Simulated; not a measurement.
# SiC (P6_3mc): Zr_Si, q = −1, part 3 of 3

Wanted: the geometry of Zr_Si at charge −1 in SiC (P6_3mc), and the states that it brings. We take a cell of 108 host atoms with 1 Si taken out and 1 Zr put in.

Plane-wave PAW DFT, r2SCAN; relaxation and single points of a defect supercell at fixed charge in a uniform background.

So far: The starting structure; Relaxing the atoms, r2SCAN; Single point.

**4. A faulty input**

Level of this step: plane-wave DFT, r2SCAN; single point of a charged defect supercell on the structure relaxed with r2SCAN, settings changed.

The same state is set up once more, with less care.

qm1_M1.try0/input.yaml

```yaml
crystal:
  lattice:
    - [9.23599493, 0.0, 0.0]
    - [-4.61799746, 7.99860624, 0.0]
    - [0.0, 0.0, 15.1078644]
  atoms:
    - { symbol: Si, position: [0.11120994, 0.22078035, 0.83266788] }
    - { symbol: Si, position: [0.22165372, 0.11181848, 0.33249451] }
[... 2 atom lines left out ...]
    - { symbol: Si, position: [0.00288, 0.00170519, 0.50050035] }
[... 23 atom lines left out ...]
    - { symbol: Si, position: [0.00158127, 0.66848761, 0.50007587] }
[... 21 atom lines left out ...]
    - { symbol: Si, position: [0.55401702, 0.44131025, 0.66816338] }
[... 1 atom line left out ...]
    - { symbol: Si, position: [0.33110715, 0.32971135, 0.50051289] }
[... 5 atom lines left out ...]
    - { symbol: C, position: [0.54429414, 0.42170103, 0.54675163] }
[... 11 atom lines left out ...]
    - { symbol: C, position: [0.54242814, 0.79073189, 0.54743582] }
[... 5 atom lines left out ...]
    - { symbol: Si, position: [0.66438041, 0.00302182, 0.50042784] }
[... 11 atom lines left out ...]
    - { symbol: Si, position: [0.66462211, 0.33122637, 0.50010267] }
[... 9 atom lines left out ...]
    - { symbol: Si, position: [0.89120827, 0.77871791, 0.66807499] }
[... 1 atom line left out ...]
    - { symbol: Zr, position: [0.66324456, 0.66808581, 0.49788132] }
[... 2 atom lines left out ...]
    - { symbol: C, position: [0.66605013, 0.66800843, 0.3588261] }
[... 2 atom lines left out ...]
    - { symbol: C, position: [0.91014003, 0.78819196, 0.5466378] }
    - { symbol: C, position: [0.77767359, 0.8881845, 0.04091234] }
  host:
    repeats: [3, 3, 1]
    atoms:
      - { symbol: Si, position: [0.33333333, 0.66666667, 0.8329854] }
      - { symbol: Si, position: [0.66666667, 0.33333333, 0.3329854] }
      # ... 10 more atoms of the perfect host
total_charge: -1
basis:
  ecutwfc: 500
  xc_grid: 2
hamiltonian:
  xc: r2scan
  pseudopotentials: { kind: paw, paw: { folder: soft_1 } }
kpoints:
  mp_grid: { grid: [1, 1, 1], shift: [0.25, 0.25, 0.25] }
magnetization:
  spin_polarized: true
  initial_magnetization: 1
  spin_locking: { lock_magnetization: hard }
scf:
  occupations: { method: fixed }
  max_iter: 60
output:
  forces: true
  eigenvalues: true
  charged_correction:
    epsilon: [7.09, 7.09, 7.35]
    static_epsilon: [10.43, 10.43, 10.95]
    defect_position: [0.666667, 0.666667, 0.499722]
```

On the command line:

```console
$ dft run input.yaml --threads 4 --pin off --max-ram 15073MiB --backend cpu --events-out ev --progress --plain --runs-dir out
```

The log of the run:

```text
Error: YAML parse error: error: line 149 column 3: unknown field `charged_correction`, expected one of write_density, write_potential, write_potential_components, volumetric_format, write_bands, fatbands, populations, hubbard, elf, band_densities, bader, dos, [...]
   --> <input>:149:3
    |
147 |   forces: true
148 |   eigenvalues: true
149 |   charged_correction:
    |   ^ unknown field `charged_correction`, expected one of write_density, write_potential, write_potential_components, volumetric_format, write_bands, fatbands, populations, hubbard, elf, band_densities, bader, dos, optics, efg, charged_corrections, [...]
150 |     epsilon: [7.09, 7.09, 7.35]
151 |     static_epsilon: [10.43, 10.43, 10.95]
    |
```

It took 0.03 s on 4 threads of Arm Neoverse V1, shared host; peak memory 0.023 GiB.

The input was rejected at the start.

The program's message: “Error: YAML parse error: error: line 149 column 3: unknown field `charged_correction`, expected one of write_density, write_potential, write_potential_components, volumetric_format, write_bands, fatba …”

A key was misspelt on purpose.

What was changed: output.charged_corrections = "charged_correction" (was "charged_corrections").

From the caveats of place-levels on the r2SCAN run of this state at a 2×2×2 shifted mesh, each cut to its opening words:

- charge −1 (1 μB): it parts from the run at its places by a charge that spreads by about 2.7 Å along one vector (1.4 Å or more is wide), by its potential at epsilon [7.09, 7.09, [...]
- charge −1 (1 μB): a band-filling correction moves a carrier to the host's band edge, which changes its energy by -0.274 eV
- charge −1 (1 μB): its alignment with the host at atomic sites is doubtful: the mean over the far sites moves by -0.0557 eV from their farther parts to their nearer, more than [...]
- charge −1 (1 μB): the host's ions (past the first shell or, of a walk that freed a part, those that it held) aren't shown at rest: they stand up to 0.063 Å off their sites, 1.70 [...]
- charge −1 (1 μB): its sublattices stand up to 0.0144 Å off the host's, which by the two runs' forces adds about +0.01 eV to its energy against the host's, and moves the band [...]
- charge −1 (1 μB): its moments are held at its close (magnetization.spin_locking), by a field of 0.019 eV a Bohr magneton, and its energy and levels are of the state that this [...]
- charge −1 (1 μB): flagged: stability check not made

**5. Summary of results**

```
charge                                                                 : −1
total moment                                                           : 1.00 μB, locked in the input
energy gained in the first finished relaxation of this state as set up : 6.67 eV, from the randomly displaced start
largest displacement from the ideal sites                              : 0.23 Å
neighbours of Zr101                                                    : C 2.09, C 2.10, C 2.10, C 2.11, Si 3.08, Si 3.09, Si 3.10, Si 3.11, Si 3.11, Si 3.12, Si 3.12, Si 3.12, Si 3.13, Si 3.13 Å
move of Zr101 off its site                                             : 0.05 Å
states at the filling edge                                             : filled in part
```

**Reading.** At charge −1 the cell relaxes by 6.67 eV from its start (a figure that depends in part on that start) in its first finished relaxation; after the last one (r2SCAN) atoms stand up to 0.23 Å from the ideal sites. place-levels (r2SCAN) holds charge −1 at 1 μB, and puts (0/−1) at 2.41 eV (with band filling) above the valence top, with a gap of 2.37 eV. The energy fell by 6.667 eV from the randomly displaced start; against the sites as typed, C104 ends farthest off, by 0.23 Å, once the mean shift is taken out. Against a neutral run at the same places, place-levels reads the difference in charge as wide (2.70 Å where it is widest against the cell, wide from 1.39 Å); the carrier so read can be that of either run. Under r2SCAN at a 2×2×2 shifted mesh, some levels at the filling edge are filled in part, under a smearing of 0.01 eV. Under r2SCAN at a 2×2×2 shifted mesh, the place-levels run that reads this state adds a band-filling term of -0.27 eV, which it does where it finds carriers beyond a band edge of the host. Under r2SCAN the spin or a carrier reads as spread out; as far as it is, those hyperfine couplings shrink as the cell grows and aren't those of a centre alone. Keep in mind: r2SCAN makes the gap too small and tends to spread out bound carriers; force components of up to 0.24 eV/Å remain in a run at the final settings.

[Logs are printed without paths, hosts, clocks, repeated set-up lines and the standing remarks that a program may print on its own settings, such as how far it seeks lower states.]

[Hosts, paths, dates, database ids (printed as entryN), source tags and the programs' standing remarks are cut or masked in the printed files.]

[A defect's name tells the site on which it was built; relaxed atoms can leave that site.]

[For some hosts the program warned that the k-mesh of the response run may be too coarse for force constants and the static dielectric constant; such warnings are not shown here.]
